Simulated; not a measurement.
**A vacancy of C at several sites of a frame of glassy nearly rigid carbon from 4800 K (160 atoms)**

At which site of a frame of glassy nearly rigid carbon from 4800 K (160 atoms) does a vacancy of C cost least, and what about the site decides it?

Method: Kohn-Sham DFT, PBE, PAW (set soft_2), plane waves.

## 1. The structure

The cell holds 160 atoms: 160 C. Its edges and angles: a = 12.341 Å, b = 12.341 Å, c = 12.341 Å, α = 90.0°, β = 90.0°, γ = 90.0°. 160 atoms (160 C) placed at random at 1.7 g/cm³, melted at 6000 K for 10 ps at fixed volume with the LCBOP (Los and Fasolino, Phys. Rev. B 68, 024107 (2003)). Snapshot at the end of a hold of 5 ps at 4800 K and fixed volume.

Limits known from the start: The network of bonds at the start is that of the classical potential that made the cell, and needn't be the one that DFT or experiment would give. Sampling is at Γ alone, for a cell whose shortest periodic width is 12 Å.

## 2. Single point at the start

A single point comes first, to see the forces before anything moves.

input.yaml reads:

```yaml
crystal:
  lattice:
    - [12.3406, 0.0, 0.0]
    - [0.0, 12.3406, 0.0]
    - [0.0, 0.0, 12.3406]
  atoms:
    - { symbol: C, position: [0.29981, 0.7761, 0.6719] }
    - { symbol: C, position: [0.81866, 0.8757, 0.05278] }
    - { symbol: C, position: [0.72254, 0.91561, 0.70537] }
    - { symbol: C, position: [0.62723, 0.95414, 0.66499] }
    - { symbol: C, position: [0.8809, 0.06786, 0.47996] }
    - { symbol: C, position: [0.16032, 0.14599, 0.17961] }
    - { symbol: C, position: [0.47616, 0.37511, 0.73154] }
    - { symbol: C, position: [0.86015, 0.19677, 0.04813] }
    - { symbol: C, position: [0.32605, 0.56029, 0.02505] }
    - { symbol: C, position: [0.53627, 0.62951, 0.81831] }
    - { symbol: C, position: [0.59866, 0.13765, 0.65134] }
    - { symbol: C, position: [0.81224, 0.18294, 0.14908] }
    - { symbol: C, position: [0.79306, 0.82197, 0.93189] }
    - { symbol: C, position: [0.16147, 0.77512, 0.3507] }
    - { symbol: C, position: [0.51041, 0.2274, 0.48159] }
    - { symbol: C, position: [0.09179, 0.73942, 0.65535] }
    - { symbol: C, position: [0.91605, 0.30225, 0.84109] }
    - { symbol: C, position: [0.75352, 0.79935, 0.11833] }
    - { symbol: C, position: [0.92701, 0.72669, 0.28902] }
    - { symbol: C, position: [0.40283, 0.62498, 0.60881] }
    - { symbol: C, position: [0.32785, 0.44974, 0.99312] }
    - { symbol: C, position: [0.42066, 0.95486, 0.39572] }
    - { symbol: C, position: [0.38008, 0.41806, 0.44476] }
    - { symbol: C, position: [0.25827, 0.1951, 0.17693] }
    - { symbol: C, position: [0.46544, 0.71276, 0.79782] }
    - { symbol: C, position: [0.77889, 0.59894, 0.1921] }
    - { symbol: C, position: [0.34183, 0.44545, 0.5454] }
    - { symbol: C, position: [0.09048, 0.27162, 0.51983] }
    - { symbol: C, position: [0.03627, 0.90729, 0.07025] }
    - { symbol: C, position: [0.59045, 0.10811, 0.76327] }
    - { symbol: C, position: [0.72829, 0.4041, 0.5242] }
    - { symbol: C, position: [0.82251, 0.87769, 0.6514] }
    [... 122 atom lines left out ...]
    - { symbol: C, position: [0.42276, 0.79444, 0.27531] }
    - { symbol: C, position: [0.3301, 0.22558, 0.74841] }
    - { symbol: C, position: [0.27786, 0.34572, 0.59238] }
    - { symbol: C, position: [0.04185, 0.2871, 0.12958] }
    - { symbol: C, position: [0.34711, 0.31235, 0.68251] }
    - { symbol: C, position: [0.67142, 0.8624, 0.44647] }
kpoints:
  mp_grid: { grid: [1, 1, 1] }
hamiltonian:
  xc: pbe
scf:
  occupations: { method: fermi_dirac, width: 0.05 }
output:
  forces: true
```

Run with:

```console
$ dft run input.yaml --threads 4 --pin off --max-ram 8192MiB --backend cpu --events-out ev --progress --plain --runs-dir out
```

Log:

```text
[...]
Pseudopotentials: kind: paw
Pseudopotential: C, paw, valence charge 4, recommended cutoff 420 eV (normal), C.paw
[...]
Crystal: 160 atoms, lattice volume = 1879.355 Å³
Basis set: ecut = 420 eV, 36785 PW (Γ), exchange–correlation on 180×180×180 points (8 copies of the dense FFT grid, shifted against one another)
Bands: 480, of which v1, the nominal top of the filled ones, is band 320 counted from 1 (319 counted from 0)
Symmetry: 1 space group operations
Space group: P1 (ITA 1), of the structure as read, at distance tolerance 1.2e-4 Å
k-points: 1
[...]
Initial density: superposition of atomic densities (neutral atoms: chi_scale 0, normalization atom), corrected by the library's trained network
Initial wavefunctions: pseudopotential atomic-orbital guess
[...]
SCF iter   1: F=—  HF=-39907.664536 eV  |F-HF|=—  |Δ(HF+E_count)|=         —  Δρ=1.62e-2  dr2=9.28e0  ethr=1.77e-3  ⟨swp⟩=5.0  Hψ=1918  notcnv=0  defer=112
preconditioner: auto → LDOS  [metal: Δε(μ)=0.044 eV  Ē_g=12.339 eV  σ=0.050 eV  W_gap=0.22  n_scr=388 (ndim 8)  ℏωp=21.7 eV  f_vac=0.154  D(μ)=48.81/eV (n_scr^D=340)  β→1.0]
[...]
SCF iter  12: F=—  HF=-39906.596803 eV  |F-HF|=—  |Δ(HF+E_count)|=   5.59e-8  Δρ=2.51e-6  dr2=1.92e-7  ethr=1.50e-10  ⟨swp⟩=2.0  Hψ=633  notcnv=0  defer=123
SCF iter  13: F=-39906.596803 eV  HF=-39906.596803 eV  |F-HF|=3.00e-8  |Δ(HF+E_count)|=   1.05e-8  Δρ=1.11e-6  dr2=4.03e-8  ethr=1.56e-11  ⟨swp⟩=3.0  Hψ=1122  notcnv=0
SCF 1 converged in 13 iterations: F = -39906.596803 eV  dr2 = 4.03e-8
[...]
SCF converged after 13 iterations
Free energy (F): -39906.596803 eV
Harris-Foulkes:  -39906.596803 eV  (|F-HF|=3.00e-8)
Internal energy: -39906.156670 eV  (E = F + TS)
E sigma→0 (E₀):  -39906.376737 eV
Entropy (-TS):   -0.440133 eV (-2.751 meV/atom)
Fermi energy:    3.862928 eV
--- Per-component energies (eV) ---
[...]
Σ components = -39906.596803   (vs F -39906.596803, Δ=0.00e0)
--- Forces (eV/Å), atoms counted from 1 ---
  atom   1  C     -1.38539931    -0.09561270    -0.91242551
  atom   2  C     -4.98643088     0.53495199    -2.16176468
  atom   3  C      3.66495553    -0.80498933     0.38128306
  atom   4  C     -0.47821558    -0.02338865     3.75742372
[...]
atom 160  C      2.62016763    -1.74194963     2.07828886
  max |Σ_I F_I| component: 7.45e-5 eV/Å
```

Wall time 34 s (4 threads of Arm Neoverse V1, shared host); peak memory 2.7 GiB; 2.2 min of CPU time.

The r.m.s. force at the start is 3.0 eV/Å.

## 3. Relaxation

With the cell held, the atoms are moved downhill towards a nearby minimum.

input.yaml reads:

```yaml
crystal:
  lattice:
    - [12.3406, 0.0, 0.0]
    - [0.0, 12.3406, 0.0]
    - [0.0, 0.0, 12.3406]
  atoms:
    [... the 160 atom lines of step 2 ...]
kpoints:
  mp_grid: { grid: [1, 1, 1] }
hamiltonian:
  xc: pbe
scf:
  occupations: { method: fermi_dirac, width: 0.05 }
output:
  forces: true
relax:
  f_tol: 0.05
  max_steps: 120
```

Log:

```text
[...]
Pseudopotentials: kind: paw
Pseudopotential: C, paw, valence charge 4, recommended cutoff 420 eV (normal), C.paw
[... 5 lines on functional and potentials left out ...]
Crystal: 160 atoms, lattice volume = 1879.355 Å³
Basis set: ecut = 420 eV, 36785 PW (Γ), exchange–correlation on 180×180×180 points (8 copies of the dense FFT grid, shifted against one another)
Bands: 480, of which v1, the nominal top of the filled ones, is band 320 counted from 1 (319 counted from 0)
Symmetry: 1 space group operations
Space group: P1 (ITA 1), of the structure as read, at distance tolerance 1.2e-4 Å
k-points: 1
[... 3 lines on functional and potentials left out ...]
Initial density: superposition of atomic densities (neutral atoms: chi_scale 0, normalization atom), corrected by the library's trained network
Initial wavefunctions: pseudopotential atomic-orbital guess
[...]
SCF iter   1: F=—  HF=-39907.664535 eV  |F-HF|=—  |Δ(HF+E_count)|=         —  Δρ=1.62e-2  dr2=9.28e0  ethr=1.77e-3  ⟨swp⟩=5.0  Hψ=1918  notcnv=0  defer=112
preconditioner: auto → LDOS  [metal: Δε(μ)=0.044 eV  Ē_g=12.339 eV  σ=0.050 eV  W_gap=0.22  n_scr=388 (ndim 8)  ℏωp=21.7 eV  f_vac=0.154  D(μ)=48.81/eV (n_scr^D=340)  β→1.0]
[...]
SCF iter   8: F=—  HF=-39906.596819 eV  |F-HF|=—  |Δ(HF+E_count)|=   3.25e-5  Δρ=8.98e-5  dr2=2.72e-4  ethr=1.52e-7  ⟨swp⟩=2.0  Hψ=533  notcnv=0  defer=123
SCF iter   9: F=-39906.596780 eV  HF=-39906.596805 eV  |F-HF|=2.50e-5  |Δ(HF+E_count)|=   1.39e-5  Δρ=3.43e-5  dr2=3.39e-5  ethr=9.77e-9  ⟨swp⟩=2.0  Hψ=1401  notcnv=0
SCF 1 converged in 9 iterations: F = -39906.596780 eV  dr2 = 3.39e-5
[...]
relax step   1: F+E_penalty+E_count = -39906.59677991 eV  Δ(F+E_penalty+E_count) = +0.000e0 eV  max|allowed force component| = 1.380e1 eV/Å  Δτ_max = 0.0000 Å  (9 SCF iters, dr2 threshold 6.25e-5 eV, accepted)
[... from here on, the SCF cycles and remarks between the steps are left out, and one step in 5 is shown ...]
relax step   2: F+E_penalty+E_count = -39955.30095588 eV  Δ(F+E_penalty+E_count) = -4.870e1 eV  max|allowed force component| = 7.160e0 eV/Å  Δτ_max = 0.1948 Å  (9 SCF iters, dr2 threshold 1.00e-4 eV, accepted)
relax step   5: F+E_penalty+E_count = -39997.79118004 eV  Δ(F+E_penalty+E_count) = -4.964e0 eV  max|allowed force component| = 1.208e0 eV/Å  Δτ_max = 0.1948 Å  (10 SCF iters, dr2 threshold 1.00e-4 eV, accepted)
relax step  10: F+E_penalty+E_count = -40003.58509061 eV  Δ(F+E_penalty+E_count) = -4.791e-1 eV  max|allowed force component| = 9.699e-1 eV/Å  Δτ_max = 0.0773 Å  (8 SCF iters, dr2 threshold 1.00e-4 eV, accepted)
relax step  15: F+E_penalty+E_count = -40004.81661837 eV  Δ(F+E_penalty+E_count) = -4.098e-1 eV  max|allowed force component| = 1.268e0 eV/Å  Δτ_max = 0.0772 Å  (12 SCF iters, accepted)
relax step  20: F+E_penalty+E_count = -40007.18506180 eV  Δ(F+E_penalty+E_count) = -1.177e0 eV  max|allowed force component| = 1.795e0 eV/Å  Δτ_max = 0.1948 Å  (8 SCF iters, dr2 threshold 1.00e-4 eV, accepted)
relax step  25: F+E_penalty+E_count = -40009.32944109 eV  Δ(F+E_penalty+E_count) = -8.635e-2 eV  max|allowed force component| = 9.476e-1 eV/Å  Δτ_max = 0.0405 Å  (7 SCF iters, dr2 threshold 1.00e-4 eV, accepted)
relax step  30: F+E_penalty+E_count = -40011.10656846 eV  Δ(F+E_penalty+E_count) = -3.806e-1 eV  max|allowed force component| = 1.255e0 eV/Å  Δτ_max = 0.0974 Å  (7 SCF iters, dr2 threshold 1.00e-4 eV, accepted)
relax step  35: F+E_penalty+E_count = -40012.29379136 eV  Δ(F+E_penalty+E_count) = -1.477e-1 eV  max|allowed force component| = 1.347e0 eV/Å  Δτ_max = 0.1086 Å  (7 SCF iters, dr2 threshold 1.00e-4 eV, accepted)
relax step  40: F+E_penalty+E_count = -40013.58249180 eV  Δ(F+E_penalty+E_count) = -1.945e-1 eV  max|allowed force component| = 1.091e0 eV/Å  Δτ_max = 0.0935 Å  (7 SCF iters, dr2 threshold 6.38e-5 eV, accepted)
relax step  45: F+E_penalty+E_count = -40016.03001840 eV  Δ(F+E_penalty+E_count) = -5.884e-1 eV  max|allowed force component| = 1.679e0 eV/Å  Δτ_max = 0.1962 Å  (7 SCF iters, dr2 threshold 1.00e-4 eV, accepted)
relax step  50: F+E_penalty+E_count = -40018.20624692 eV  Δ(F+E_penalty+E_count) = +1.560e-1 eV  max|allowed force component| = 4.604e0 eV/Å  Δτ_max = 0.1949 Å  (8 SCF iters, dr2 threshold 1.00e-4 eV, rejected (line search))
relax step  55: F+E_penalty+E_count = -40021.14598444 eV  Δ(F+E_penalty+E_count) = -6.223e-1 eV  max|allowed force component| = 1.627e0 eV/Å  Δτ_max = 0.1949 Å  (7 SCF iters, dr2 threshold 1.00e-4 eV, accepted)
relax step  57: F+E_penalty+E_count = -40021.50208126 eV  Δ(F+E_penalty+E_count) = -2.407e-1 eV  max|allowed force component| = 1.883e0 eV/Å  Δτ_max = 0.1367 Å  (7 SCF iters, dr2 threshold 1.00e-4 eV, accepted)
[...]
Step cancelled. What follows is not a result of the run: it is the report of the last solve that finished, which converged after 7 SCF iterations.
Free energy (F): -40021.502081 eV
Harris-Foulkes:  -40021.502119 eV  (|F-HF|=3.75e-5)
Internal energy: -40021.354195 eV  (E = F + TS)
E sigma→0 (E₀):  -40021.428138 eV
Entropy (-TS):   -0.147886 eV (-0.924 meV/atom)
Fermi energy:    3.972107 eV
--- Per-component energies (eV) ---
[...]
Σ components = -40021.502081   (vs F -40021.502081, Δ=0.00e0)
--- Forces (eV/Å), atoms counted from 1 ---
  atom   1  C      0.02208844    -0.01511958    -0.02942210
  atom   2  C      0.00600102    -0.13958660    -0.07258253
  atom   3  C     -0.01996898    -0.03371408     0.08440404
  atom   4  C      0.22915236    -0.34146633     0.15097850
[...]
atom 160  C      1.88319666     0.55262258    -0.43603350
  max |Σ_I F_I| component: 7.92e-3 eV/Å
End of that report.
Error: SIGTERM received: cancelled by the caller after 1 completed SCF iterations
```

Wall time 24 min (4 threads); peak memory 2.7 GiB.

The relaxation was stopped at its limit after 57 steps, 115 eV below its start, with a largest force component of 1.9 eV/Å.

(Continued in part 2 of 3.)

[Logs are printed without paths, hosts, clocks, repeated set-up lines and the standing remarks that a program may print on its own settings, such as how far it seeks lower states.]

[Hosts, paths, dates, database ids (printed as entryN), source tags and the programs' standing remarks are cut or masked in the printed files.]
